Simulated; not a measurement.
# Where H_O puts its levels in the gap of AlBO3 (R-3c)

Aim: at which Fermi levels does H_O in AlBO3 (R-3c) change its charge? The model is a cell of 80 host atoms with 1 O taken out and 1 H put in.

Main program and level: unnamed code; place-levels on HSE06 runs: charge-transition levels and formation energies with image-charge correction and potential alignment at the atomic sites.

Most raw output is cut from this account.

In doubt: the hybrid run may have settled on a false gap or state (in some of the runs), so the values of those runs are not to be relied on.

## 1. Starting point

The cell holds 80 atoms: 16 Al, 16 B, 47 O and 1 H. Its edges and angles: a = 10.516 Å, b = 10.516 Å, c = 10.516 Å, α = 50.4°, β = 50.4°, γ = 50.4°. It derives from AlBO3 (space group R-3c). Nearest the centre at fractional (0.625, 0.471, 0.279): H45 at 0.00 Å, B63 at 1.38 Å, Al71 at 1.93 Å, Al42 at 1.93 Å, O80 at 2.39 Å, O26 at 2.39 Å, O68 at 2.68 Å, O28 at 2.68 Å.

Structure file:

The host's dielectric constants go in as inputs: (3.35, 3.35, 3.06) for the electrons alone, (8.63, 8.63, 8.51) with the ions, computed on the host (DFPT, PBEsol).

The cell's shortest repeat is 9.0 Å.

## 2. Charge states

Levels follow from differences of total energies between charge states, each relaxed by itself.

Random displacements of about 0.05 Å break the site symmetry at the start, so that the relaxation can reach a distorted minimum if there is one. Forces are taken at one point at (¼, ¼, ¼). The cell holds 1 electron more than the neutral one, with a uniform background that keeps it neutral on the whole.

One state's input; the others differ in charge, spin, start and seed, and in occupations where the table says so.

Contents of qm1.relax/input.yaml:

```yaml
crystal:
  lattice:
    - [2.23765212, 1.29190906, 4.57913253]
    - [-2.23765212, 1.29190906, 4.57913253]
    - [0.0, -2.58381811, 4.57913253]
  atoms:
    - { symbol: Al, position: [0.0, 0.0, 0.0] }
    - { symbol: Al, position: [0.5, 0.5, 0.5] }
    - { symbol: B, position: [0.25, 0.25, 0.25] }
    - { symbol: B, position: [0.75, 0.75, 0.75] }
    - { symbol: O, position: [0.25, 0.941263, 0.558737] }
    - { symbol: O, position: [0.941263, 0.558737, 0.25] }
    - { symbol: O, position: [0.441263, 0.75, 0.058737] }
    - { symbol: O, position: [0.75, 0.058737, 0.441263] }
    - { symbol: O, position: [0.058737, 0.441263, 0.75] }
    - { symbol: O, position: [0.558737, 0.25, 0.941263] }
  supercell: [2, 2, 2]
  defects: [{ substitution: { at: 44, symbol: H } }]
total_charge: -1
basis:
  ecutwfc: 420
  xc_grid: 2
hamiltonian:
  xc: pbesol
kpoints:
  mp_grid: { grid: [1, 1, 1], shift: [0.25, 0.25, 0.25] }
scf:
  occupations: { method: fixed }
  max_iter: 60
output:
  forces: true
  charged_corrections:
    epsilon: [3.35, 3.35, 3.06]
    static_epsilon: [8.63, 8.63, 8.51]
    defect_position: [0.625, 0.471048, 0.278952]
relax:
  f_tol: 0.02
  max_steps: 60
  random_displacement: { amplitude: 0.05, seed: 8956 }
checkpoint:
  write: "../qm1.relax.run"
  compress: false
  write_wavefunctions: true
  write_every: 100000
```

Launch:

```
$ dft run input.yaml --threads 32 --pin off --max-ram 84787MiB --backend cuda --events-out ev --progress --plain --runs-dir out --max-vram 78GiB
```

Exact exchange opens the gap and lessens the self-interaction that spreads bound carriers; this run is a single point that starts from the saved hybrid relaxation.

The run of this state that the levels use, under HSE06:

Contents of qm1.hybq/input.yaml:

```yaml
crystal:
  checkpoint: "../qm1.hrelax.run"
  host: checkpoint
total_charge: -1
basis:
  ecutwfc: 420
  xc_grid: 2
hamiltonian:
  xc: hse06
kpoints:
  mp_grid: { grid: [1, 1, 1], shift: [0.25, 0.25, 0.25] }
scf:
  occupations: { method: fermi_dirac, width: 0.01 }
  max_iter: 60
output:
  forces: true
  charged_corrections:
    epsilon: [3.35, 3.35, 3.06]
    static_epsilon: [8.63, 8.63, 8.51]
    defect_position: [0.625, 0.471048, 0.278952]
  eigenvalues: true
checkpoint:
  read: "../qm1.hrelax.run"
  write: "../qm1.hybq.run"
  compress: false
  write_wavefunctions: false
  write_every: 100000
```

Relaxations under PBEsol at one point at (¼, ¼, ¼); times on 1 × NVIDIA GB200 with 32 threads of Arm Neoverse V2, shared host:

| charge | moment (μB) | occupations | outcome | steps | largest displacement against the far atoms (Å) | time |
| --- | --- | --- | --- | --- | --- | --- |
| −1 | 0 | fixed | converged | 16 | 1.28 | 14 s |
| 0 | 1 | fixed | converged | 9 | 0.48 | 13 s |
| +1 | 0 | fixed | converged | 6 | 0.21 | 4.5 s |
| +2 | 1 | fixed | not converged | - | - | 3.6 s |
| +2 | 1 | fermi-dirac | converged | 6 | 0.21 | 7.4 s |

Relaxations under HSE06 at the zone centre alone; times on 1 × NVIDIA GB200 with 32 threads of Arm Neoverse V2, shared host:

| charge | moment (μB) | occupations | outcome | steps | largest displacement against the far atoms (Å) | time |
| --- | --- | --- | --- | --- | --- | --- |
| −1 | 0 | fixed | converged | 7 | 1.21 | 29 s |
| 0 | 1 | fixed | converged | 5 | 0.54 | 23 s |
| +1 | 0 | fixed | converged | 4 | 0.23 | 13 s |
| +2 | 1 | fermi-dirac | converged | 5 | 0.22 | 27 s |

Single points under HSE06 at one point at (¼, ¼, ¼); times on 1 × NVIDIA GB200 with 32 threads of Arm Neoverse V2, shared host:

| charge | moment (μB) | occupations | outcome | time |
| --- | --- | --- | --- | --- |
| −1 | 0 | fermi-dirac | converged | 5.6 s |
| 0 | 1 | fermi-dirac | converged | 11 s |
| +1 | 0 | fermi-dirac | converged | 5.7 s |
| +2 | 1 | fermi-dirac | converged | 17 s |

Distances (Å) from H45 to the nearest atoms after relaxation with HSE06:

| charge | moment (μB) | 1. | 2. | 3. | 4. | 5. | 6. |
| --- | --- | --- | --- | --- | --- | --- | --- |
| −1 | 0 | B 1.20 | Al 1.84 | O 1.94 | O 1.98 | O 2.10 | O 2.22 |
| 0 | 1 | B 1.27 | Al 1.83 | O 2.25 | O 2.28 | O 2.33 | O 2.36 |
| +1 | 0 | B 1.25 | O 2.22 | O 2.22 | Al 2.26 | Al 2.26 | O 2.57 |
| +2 | 1 | B 1.25 | O 2.22 | O 2.22 | Al 2.25 | Al 2.25 | O 2.56 |

## 3. Placing the levels, HSE06, the zone centre alone

qm1.hyb/input.yaml, as its differences from qm1.hybq/input.yaml of step 2:

```diff
@@ -10,3 +10,3 @@
 kpoints:
-  mp_grid: { grid: [1, 1, 1], shift: [0.25, 0.25, 0.25] }
+  mp_grid: { grid: [1, 1, 1] }
 scf:
@@ -21,5 +21,6 @@
   eigenvalues: true
+  eigenstates: { localisation: true }
 checkpoint:
   read: "../qm1.hrelax.run"
-  write: "../qm1.hybq.run"
+  write: "../qm1.hyb.run"
   compress: false
```

The job ended after 4 s (1 × NVIDIA GB200 with 32 threads of Arm Neoverse V2, shared host; peak memory 1.6 GiB).

Contents of levels.hyb.yaml:

```yaml
host:
  run: host.hyb.run
states: [qm1.hyb.run, q0_M1.hyb.run, qp1.hyb.run, qp2_M1.hyb.run]
geometry_from:
  qm1.hyb.run: qm1.hrelax.run
  q0_M1.hyb.run: q0_M1.hrelax.run
  qp1.hyb.run: qp1.hrelax.run
  qp2_M1.hyb.run: qp2_M1.hrelax.run
  host.hyb.run: host.hrelax.run
chemical_potentials:
  O:
    energy: -564.676429
    dataset: "<sha256 of the dataset>"
  H:
    energy: -15.897708
    dataset: "<sha256 of the dataset>"
```

Launch:

```
$ dft place-levels levels.hyb.yaml -- --threads 32 --pin off --max-ram 84787MiB
```

It took 0.28 s on 32 threads.

Under HSE06 the gap is 7.95 eV, (+2/+1) -0.03 (outside the gap) (with band filling), (+1/0) 6.13, (0/−1) 5.71 eV; the steps are inverted, so the lowest state changes at (+1/−1) 5.92 eV.

## 4. place-levels, HSE06, one point at (¼, ¼, ¼)

A charged cell interacts with its images and the background, and its potential has another zero than the host's. place-levels removes the first by a point-charge model, screened by the static dielectric constant since the ions have relaxed around the charge, and the second by comparing potentials at atoms far from the defect.

The host is a run of the defect-free crystal in the same cutoffs, grids and k-points, so that basis and sampling errors cancel in part in the differences. The host is run in a cell of 10 atoms on a matching mesh. Its band edges are searched through the zone by a band path, so the gap is smaller than, or equal to, that on the mesh. Chemical potentials are energies per atom of O (O2 molecule) and H (H2 molecule), run with the same functional and cutoff.

Contents of levels.hybq.yaml:

```yaml
host:
  run: host.hybq.run
states: [qm1.hybq.run, q0_M1.hybq.run, qp1.hybq.run, qp2_M1.hybq.run]
geometry_from:
  qm1.hybq.run: qm1.hrelax.run
  q0_M1.hybq.run: q0_M1.hrelax.run
  qp1.hybq.run: qp1.hrelax.run
  qp2_M1.hybq.run: qp2_M1.hrelax.run
  host.hybq.run: host.hrelax.run
chemical_potentials:
  O:
    energy: -564.676429
    dataset: "<sha256 of the dataset>"
  H:
    energy: -15.897708
    dataset: "<sha256 of the dataset>"
```

Launch:

```
$ dft place-levels levels.hybq.yaml -- --threads 32 --pin off --max-ram 84787MiB
```

Run time: 0.22 s. Hardware: 32 threads.

Under HSE06 the gap is 7.95 eV, (+2/+1) -0.03 (outside the gap) (with band filling), (+1/0) 6.13, (0/−1) 5.71 eV; the steps are inverted, so the lowest state changes at (+1/−1) 5.92 eV; the stage before (HSE06, at other k-points) gave a gap of 7.95 eV and levels within 0.00 eV of these.

Levels between the charges placed, in eV above the valence top:

|  | gap (eV) | (+2/+1) | (+1/0) | (0/−1) |
| --- | --- | --- | --- | --- |
| HSE06 | 7.95 | -0.03 | 6.13 | 5.71 |

Corrections by state:

| charge | moment (μB) | image terms and alignment (eV) | band filling (eV) | ε used | over the lowest of its charge, as the program ranks them, band filling apart (eV) |
| --- | --- | --- | --- | --- | --- |
| +2 | 1.0 | 0.520 | -0.313 | principal values (8.51, 8.63, 8.63) | 0.000 |
| +1 | 0.0 | 0.144 | - | principal values (8.51, 8.63, 8.63) | 0.000 |
| 0 | 1.0 | 0.000 | - | - | 0.000 |
| −1 | 0.0 | 0.361 | - | principal values (8.51, 8.63, 8.63) | 0.000 |

From the program's caveats on the states, each cut to its opening words:

- charge +2 (1 μB), +1, −1: how wide its charge is, is not read beside other atoms or cores, and a band state would take no correction
- charge +2 (1 μB): a band-filling correction moves a carrier to the host's band edge, which changes its energy by -0.313 eV
- charge +2 (1 μB): its displacements don't fall off away from the defect: farther atoms stand 0.029 Å off the host's places
- charge +2 (1 μB): flagged: gap may close across zone
- charge +2 (1 μB), 0 (1 μB): flagged: stability check not made
- charge +1: the far atoms show a dipole or second moment of the defect's charge, for which the correction takes or leaves out 0.076 eV: further moments aren't read, and [...]
- charge +1: its displacements don't fall off away from the defect: farther atoms stand 0.033 Å off the host's places
- charge 0 (1 μB): its displacements don't fall off away from the defect: farther atoms stand 0.017 Å off the host's places
- charge −1: its displacements don't fall off away from the defect: farther atoms stand 0.02 Å off the host's places

Chemical potentials of the elements' reference phases, run alike. Formation energies (elemental references), with the Fermi level at the valence top and at the conduction bottom (gap 7.95 eV):

| charge | at valence top (eV) | at conduction bottom (eV) | correction included (eV) |
| --- | --- | --- | --- |
| +2 | 1.56 | 17.46 | 0.21 |
| +1 | 1.53 | 9.48 | 0.14 |
| 0 | 7.66 | 7.66 | 0.00 |
| −1 | 13.37 | 5.42 | 0.36 |

| Fermi level (eV) | lowest formation energy (eV) |
| --- | --- |
| 0.00 | 1.53 |
| 0.72 | 2.25 |
| 1.44 | 2.97 |
| 2.17 | 3.69 |
| 2.89 | 4.42 |
| 3.61 | 5.14 |
| 4.34 | 5.87 |
| 5.06 | 6.59 |
| 5.78 | 7.31 |
| 6.50 | 6.86 |
| 7.23 | 6.14 |
| 7.95 | 5.42 |

## 5. Levels against the band edges, PBE0 form with 0.308 exact exchange

PBE0 form with 0.308 exact exchange on the same structure is run to see how far the result rests on the functional.

qm1.hyb2/input.yaml, as its differences from qm1.hyb/input.yaml of step 3:

```diff
@@ -8,3 +8,3 @@
 hamiltonian:
-  xc: hse06
+  xc: { preset: pbe0, exx: 0.308 }
 kpoints:
@@ -21,6 +21,5 @@
   eigenvalues: true
-  eigenstates: { localisation: true }
 checkpoint:
   read: "../qm1.hrelax.run"
-  write: "../qm1.hyb.run"
+  write: "../qm1.hyb2.run"
   compress: false
```

It took 4.3 s on 1 × NVIDIA GB200 with 32 threads; peak memory 1.7 GiB; 12 s of CPU time.

Contents of levels.hyb2.yaml:

```yaml
host:
  run: host.hyb2.run
states: [qm1.hyb2.run, q0_M1.hyb2.run, qp1.hyb2.run, qp2_M1.hyb2.run]
geometry_from:
  qm1.hyb2.run: qm1.hrelax.run
  q0_M1.hyb2.run: q0_M1.hrelax.run
  qp1.hyb2.run: qp1.hrelax.run
  qp2_M1.hyb2.run: qp2_M1.hrelax.run
  host.hyb2.run: host.hrelax.run
```

Launch:

```
$ dft place-levels levels.hyb2.yaml -- --threads 32 --pin off --max-ram 84787MiB
```

The job ended after 0.23 s (32 threads).

Under PBE0 form with 0.308 exact exchange the gap is 9.38 eV, (+2/+1) 0.24, (+1/0) 6.96, (0/−1) 6.52 eV; the steps are inverted, so the lowest state changes at (+1/−1) 6.74 eV; the stage before (HSE06, at other k-points) gave a gap of 7.95 eV and levels within 0.83 eV of these.

## 6. Cost and result

Levels between neighbouring charges, in eV above each run's own valence top:

|  | gap (eV) | (+2/+1) | (+1/0) | (0/−1) | GPU time a state at this stage (restarts are quicker than cold starts) |
| --- | --- | --- | --- | --- | --- |
| HSE06, zone centre alone | 7.95 | -0.03 | 6.13 | 5.71 | 7.5 s |
| HSE06, (¼, ¼, ¼) | 7.95 | -0.03 | 6.13 | 5.71 | 9.9 s |
| PBE0 form with 0.308 exact exchange on HSE06 structures, zone centre alone | 9.38 | 0.24 | 6.96 | 6.52 | 4.9 s |

## 7. Outcome

* gap of the host: 7.95 eV (HSE06)
* level (plus 2/plus 1): 0.03 eV below the valence top (-0.35 eV above the valence top without the band-filling term)
* level (plus 1/0): 6.13 eV above the valence top, not a change between lowest states
* level (0/minus 1): 5.71 eV above the valence top, not a change between lowest states
* level (plus 1/minus 1): 5.92 eV above the valence top
* lowest of the charges placed, just above the valence top (0.02 eV): +1
* lowest of the charges placed, just below the conduction bottom (0.02 eV): −1
* lowest formation energy at mid-gap of the charges run, elemental references: 5.50 eV

**Reading.** Of the charges placed (−1, 0, +1 and +2), the lowest changes at 5.92 eV (+1/−1) above the valence top, in a gap of 7.95 eV. (+1/−1) passes over charge 0, which lies 0.21 eV above the two there; a lower structure or spin state of it, if missed, would change that. Charges below −1 were not placed, so these runs say nothing of levels that involve them. States placed: +2 at 1 μB; +1 at 0 μB; 0 at 1 μB; −1 at 0 μB. Other spin states or structures, where not listed, weren't placed. The program finds carriers beyond a band edge of the host and adds a band-filling term at charge +2 (-0.31 eV); steps to such a charge show no bound level, and a defect level inside a band would be read the same way. At charge −1 the atom put in ends up to 1.2 Å from its starting place, so the name tells the start alone and the levels can join different sites. H is taken at its element; compounds, which aren't counted here, bound the chemical potentials and would shift these formation energies. What this leaves open: one k-point off the zone centre stands for the whole zone; the images are only 9.0 Å apart; where a gas molecule sets a chemical potential or the host's formation energy, its binding is uncorrected.

[Logs are printed without paths, hosts, clocks, repeated set-up lines and the standing remarks that a program may print on its own settings, such as how far it seeks lower states.]

[Hosts, paths, dates, database ids (printed as entryN), source tags and the programs' standing remarks are cut or masked in the printed files.]

[Where a table of states has a column of steps, it counts the stored structures, which are thinned; the runs took as many ionic steps or more.]

[A defect's name tells the site on which it was built; relaxed atoms can leave that site.]

[For some hosts the program warned that the k-mesh of the response run may be too coarse for force constants and the static dielectric constant; such warnings are not shown here.]
